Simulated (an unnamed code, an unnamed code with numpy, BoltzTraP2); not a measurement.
# Band extrema and thermoelectric coefficients of TiO2 (Rutile), part 2 of 3

Wanted: the gap, valleys, effective masses and constant-relaxation-time transport of TiO2 (Rutile).

unnamed code; DFT PBEsol, scalar-relativistic, plane waves, PAW.

So far, gap on the ground-state mesh (eV): step 2 (a first look on a coarse mesh) 1.86; step 3 (the cell as tabulated) 1.85; step 4 (band mesh and path) 1.85; step 5 (effective masses) 1.85.

### Step 6. Transport from the interpolated bands

The bands are interpolated by star functions and summed on a fine mesh. With rigid bands and one relaxation time τ, the Seebeck coefficient is free of τ and the conductivities scale with it.

This step: DFT PBEsol, scalar-relativistic, plane waves, PAW (unnamed code with numpy post-processing).

This step gave:

```yaml
hole_density_of_states_mass_at_300_k: 2.46 m_e, all valleys
electron_density_of_states_mass_at_300_k: 2.73 m_e, all valleys; rough where light
gap_used: 1.854 eV
```

Rigid bands, constant relaxation time; rows that the mesh does not resolve are left out; y agrees with x. Transport, by row, the first 40 of 48 rows:

```
T (K)  doping (cm^-3, + holes)  mu - E_VBM (eV)  S x (uV/K)  S z (uV/K)  sigma/tau x (1/(Ω m s))  sigma/tau z (1/(Ω m s))  kappa_e/tau x (W/(m K s))  kappa_e/tau z (W/(m K s))  S² sigma/tau x (W/(m K² s))  S² sigma/tau z (W/(m K² s))  R_H, B along z (cm³/C)  Lorenz number (1e-8 V²/K²)  conductivity mass (m_e)  minority/majority carriers  mean S with tau ~ 1/DOS (uV/K)
  300                 -1.00e21            1.931      -158.1      -152.8                  2.69e19                  2.82e19                    1.51e14                    1.63e14                      6.71e11                      6.57e11                -0.00177                         1.9                     1.03                    3.40e-34                             -99
  300                 -3.00e20            1.887      -248.1      -238.3                  8.19e18                  8.90e18                    4.70e13                    5.25e13                      5.04e11                      5.06e11                 -0.0076                        1.93                        1                    6.50e-33                            -139
  300                 -1.00e20            1.853      -335.7      -322.3                  2.73e18                  3.04e18                    1.62e13                    1.87e13                      3.08e11                      3.16e11                 -0.0253                        2.01                    0.994                    7.10e-32                            -193
  300                 -3.00e19             1.82      -435.8      -420.1                  8.17e17                  9.24e17                    5.00e12                    5.87e12                      1.55e11                      1.63e11                 -0.0884                        2.07                    0.991                    8.50e-31                          -276.6
  300                 -1.00e19            1.791      -529.2      -512.7                  2.72e17                  3.09e17                    1.68e12                    1.99e12                      7.62e10                      8.13e10                  -0.269                        2.09                    0.991                    7.80e-30                          -364.7
  300                 -3.00e18             1.76      -632.5      -615.7                  8.16e16                  9.29e16                    5.06e11                    6.00e11                      3.26e10                      3.52e10                  -0.901                         2.1                     0.99                    8.70e-29                          -466.1
  300                 -1.00e18            1.732        -727      -710.1                  2.72e16                  3.10e16                    1.69e11                    2.00e11                      1.44e10                      1.56e10                   -2.71                         2.1                     0.99                    7.90e-28                            -560
  300                 -1.00e17            1.672      -925.4      -908.4                  2.72e15                  3.10e15                    1.69e10                    2.01e10                       2.33e9                       2.56e9                   -27.1                         2.1                     0.99                    7.90e-26                          -758.1
  300                  1.00e17           0.1777       798.5       804.7                  1.48e15                  9.76e14                     7.81e9                     5.42e9                       9.45e8                       6.32e8                      62                        1.78                     2.15                    7.90e-26                           767.1
  300                  1.00e18           0.1181       600.1       606.3                  1.48e16                  9.76e15                    7.81e10                    5.42e10                       5.34e9                       3.59e9                     6.2                        1.78                     2.15                    7.90e-28                           568.8
  300                  3.00e18           0.0895       505.5       511.8                  4.45e16                  2.93e16                    2.35e11                    1.63e11                      1.14e10                       7.67e9                    2.07                        1.78                     2.14                    8.70e-29                           474.2
  300                  1.00e19           0.0576       402.1       408.4                  1.48e17                  9.79e16                    7.87e11                    5.47e11                      2.40e10                      1.63e10                   0.619                        1.79                     2.14                    7.60e-30                             371
  300                  3.00e19           0.0271       308.3       314.7                  4.47e17                  2.96e17                    2.40e12                    1.67e12                      4.25e10                      2.93e10                   0.206                        1.81                     2.13                    7.70e-31                           277.9
  300                  1.00e20          -0.0115       208.2       214.9                  1.50e18                  1.00e18                    8.40e12                    5.84e12                      6.52e10                      4.64e10                  0.0619                        1.88                     2.11                    5.20e-32                           179.6
  300                  3.00e20          -0.0612       125.5         132                  4.56e18                  3.14e18                    2.77e13                    1.94e13                      7.18e10                      5.47e10                  0.0207                        2.04                     2.07                    2.50e-33                           100.7
  300                  1.00e21          -0.1616        60.7        63.7                  1.51e19                  1.11e19                    1.03e14                    7.55e13                      5.56e10                      4.52e10                  0.0061                        2.27                     2.05                    1.60e-35                            42.2
  600                 -1.00e21             1.89      -228.5      -228.2                  2.41e19                  2.51e19                    2.29e14                    2.51e14                      1.26e12                      1.31e12                 -0.0014                        1.61                     1.15                    3.30e-17                          -168.3
  600                 -3.00e20            1.819      -328.5      -326.5                  7.37e18                  7.76e18                    6.92e13                    7.67e13                      7.96e11                      8.27e11                -0.00525                        1.59                     1.13                    4.40e-16                          -250.6
  600                 -1.00e20            1.759      -421.9      -419.3                  2.47e18                  2.61e18                    2.32e13                    2.58e13                      4.40e11                      4.59e11                 -0.0164                        1.59                     1.12                    4.20e-15                          -336.2
  600                 -3.00e19            1.696      -525.2      -522.3                  7.43e17                  7.86e17                    6.96e12                    7.76e12                      2.05e11                      2.14e11                 -0.0553                        1.59                     1.12                    4.70e-14                          -436.3
  600                 -1.00e19            1.639      -619.8      -616.7                  2.48e17                  2.62e17                    2.32e12                    2.59e12                      9.52e10                      9.97e10                  -0.167                        1.59                     1.12                    4.30e-13                          -529.9
  600                 -3.00e18            1.577      -723.5      -720.4                  7.43e16                  7.87e16                    6.96e11                    7.78e11                      3.89e10                      4.08e10                  -0.556                        1.59                     1.12                    4.80e-12                          -633.3
  600                 -1.00e18             1.52      -818.1      -815.1                  2.48e16                  2.62e16                    2.32e11                    2.59e11                      1.66e10                      1.74e10                   -1.67                        1.59                     1.12                    4.30e-11                          -727.8
  600                 -1.00e17            1.401       -1016       -1014                  2.48e15                  2.62e15                    2.32e10                    2.59e10                       2.56e9                       2.69e9                   -16.7                        1.59                     1.12                     4.30e-9                          -926.2
  600                  1.00e17           0.4044       879.4       887.1                  1.50e15                  1.05e15                    1.60e10                    1.15e10                       1.16e9                       8.25e8                    61.5                        1.79                     2.09                     4.30e-9                             844
  600                  1.00e18           0.2853         681       688.7                  1.50e16                  1.05e16                    1.60e11                    1.15e11                       6.97e9                       4.97e9                    6.15                        1.79                     2.09                    4.30e-11                           645.6
  600                  3.00e18           0.2283       586.4         594                  4.51e16                  3.15e16                    4.79e11                    3.47e11                      1.55e10                      1.11e10                    2.05                        1.79                     2.09                    4.70e-12                             551
  600                  1.00e19           0.1655       482.8       490.4                  1.50e17                  1.05e17                    1.60e12                    1.16e12                      3.50e10                      2.52e10                   0.615                        1.79                     2.09                    4.20e-13                           447.5
  600                  3.00e19           0.1071       388.6       396.2                  4.51e17                  3.16e17                    4.82e12                    3.49e12                      6.81e10                      4.95e10                   0.205                         1.8                     2.08                    4.60e-14                           353.5
  600                  1.00e20           0.0392       286.5       293.9                  1.50e18                  1.06e18                    1.64e13                    1.19e13                      1.24e11                      9.15e10                  0.0615                        1.83                     2.08                    3.70e-15                           251.9
  600                  3.00e20          -0.0335         197       203.7                  4.51e18                  3.23e18                    5.11e13                    3.73e13                      1.75e11                      1.34e11                  0.0204                         1.9                     2.07                    3.00e-16                           163.5
  600                  1.00e21          -0.1497       111.2       115.8                  1.49e19                  1.10e19                    1.85e14                    1.39e14                      1.84e11                      1.48e11                 0.00603                        2.08                     2.07                    9.50e-18                            79.7
  900                 -1.00e21            1.832      -269.1      -269.7                  2.15e19                  2.26e19                    2.72e14                    2.84e14                      1.56e12                      1.64e12                -0.00122                         1.4                     1.29                    2.40e-11                          -220.4
  900                 -3.00e20            1.731      -371.2      -371.3                  6.58e18                  6.92e18                    8.19e13                    8.61e13                      9.07e11                      9.54e11                -0.00434                        1.38                     1.26                    3.00e-10                          -315.2
  900                 -1.00e20            1.644      -465.4      -465.3                  2.20e18                  2.32e18                    2.73e13                    2.88e13                      4.78e11                      5.02e11                 -0.0133                        1.38                     1.26                     2.80e-9                          -406.8
  900                 -3.00e19             1.55        -569      -568.8                  6.63e17                  6.97e17                    8.20e12                    8.65e12                      2.15e11                      2.26e11                 -0.0446                        1.38                     1.25                     3.10e-8                          -509.4
  900                 -1.00e19            1.464      -663.6      -663.4                  2.21e17                  2.33e17                    2.73e12                    2.89e12                      9.73e10                      1.02e11                  -0.134                        1.38                     1.25                     2.80e-7                          -603.7
  900                 -3.00e18            1.371      -767.3      -767.1                  6.63e16                  6.98e16                    8.21e11                    8.66e11                      3.90e10                      4.11e10                  -0.447                        1.38                     1.25                     3.10e-6                          -707.3
  900                 -1.00e18            1.286      -861.9      -861.7                  2.21e16                  2.33e16                    2.76e11                    2.90e11                      1.64e10                      1.73e10                   -1.34                        1.39                     1.25                     2.80e-5                          -801.8
  900                 -1.00e17            1.107       -1056       -1057                  2.22e15                  2.34e15                    5.07e10                    4.59e10                       2.47e9                       2.61e9                   -13.3                        2.42                     1.25                      0.0028                          -980.9
```

Mean of the diagonal. Table of Seebeck coefficient by p-type doping:

```
p-type doping (cm^-3)  300 K (μV/K)  600 K (μV/K)  900 K (μV/K)
               1.0e17           800           882           921
               1.0e18           602           684           734
               3.0e18           508           589           640
               1.0e19           404           485           536
               3.0e19           310           391           442
               1.0e20           210           289           339
               3.0e20           128           199           248
               1.0e21          61.7           113           156
```

The density of states has structure finer than the step of the table below, so its rows give means over 0.2 eV, whole bins alone (the curve runs from -1.5 to 3.34 eV). Peaks (eV: height): 2.58: 8.65, 3.02: 9.16, 3.20: 17.8.

Table of density of states by energy, zero at the valence-band maximum; means over each step:

```
energy (eV)  density of states (states/eV/cell)
       -1.4                                5.03
       -1.2                                4.63
       -1.0                                5.20
       -0.8                                4.47
       -0.6                                1.89
       -0.4                                1.01
       -0.2                               0.587
        0.0                               0.156
        0.2                                   0
        0.4                                   0
        0.6                                   0
        0.8                                   0
        1.0                                   0
        1.2                                   0
        1.4                                   0
        1.6                                   0
        1.8                              0.0373
        2.0                                2.67
        2.2                                4.23
        2.4                                4.67
        2.6                                7.77
        2.8                                6.50
        3.0                                7.28
        3.2                                9.72
```

Settings: bands on 12×12×16 points, 1626 star functions (5 a point), sums on 63×63×105; no shift of the gap.

The thermal density-of-states mass of electrons, 2.7 mₑ, differs from 0.89 mₑ from the curvature and the valley count: further valleys within a few kT add their states.

Wall times in the study that this comes from, which may hold more runs than are used here (unnamed code, PBEsol, TiO2, 6 atoms, cutoff 420 eV), all on 4 threads of Arm Neoverse V2, shared host:

| run | k-mesh | dense mesh | wall time |
| --- | --- | --- | --- |
| SCF | 4×4×6 | – | 0.68 s |
| relaxation of atoms | 6×6×10 | – | 4.7 s |
| SCF, dense-mesh levels and bands, from a saved state | 6×6×10 | 12×12×16 | 5.2 s |
| SCF and states at listed k-points, from a saved state | 6×6×10 | – | 4.2 s |

(Part 2 of 3 ends here.)

[Launcher and loader lines and one remark on files are left out of these logs.]

[Logs are printed without paths, hosts, clocks, repeated set-up lines and the standing remarks that a program may print on its own settings, such as how far it seeks lower states.]

[Hosts, paths, dates, database ids (printed as entryN), source tags and the programs' standing remarks are cut or masked in the printed files.]
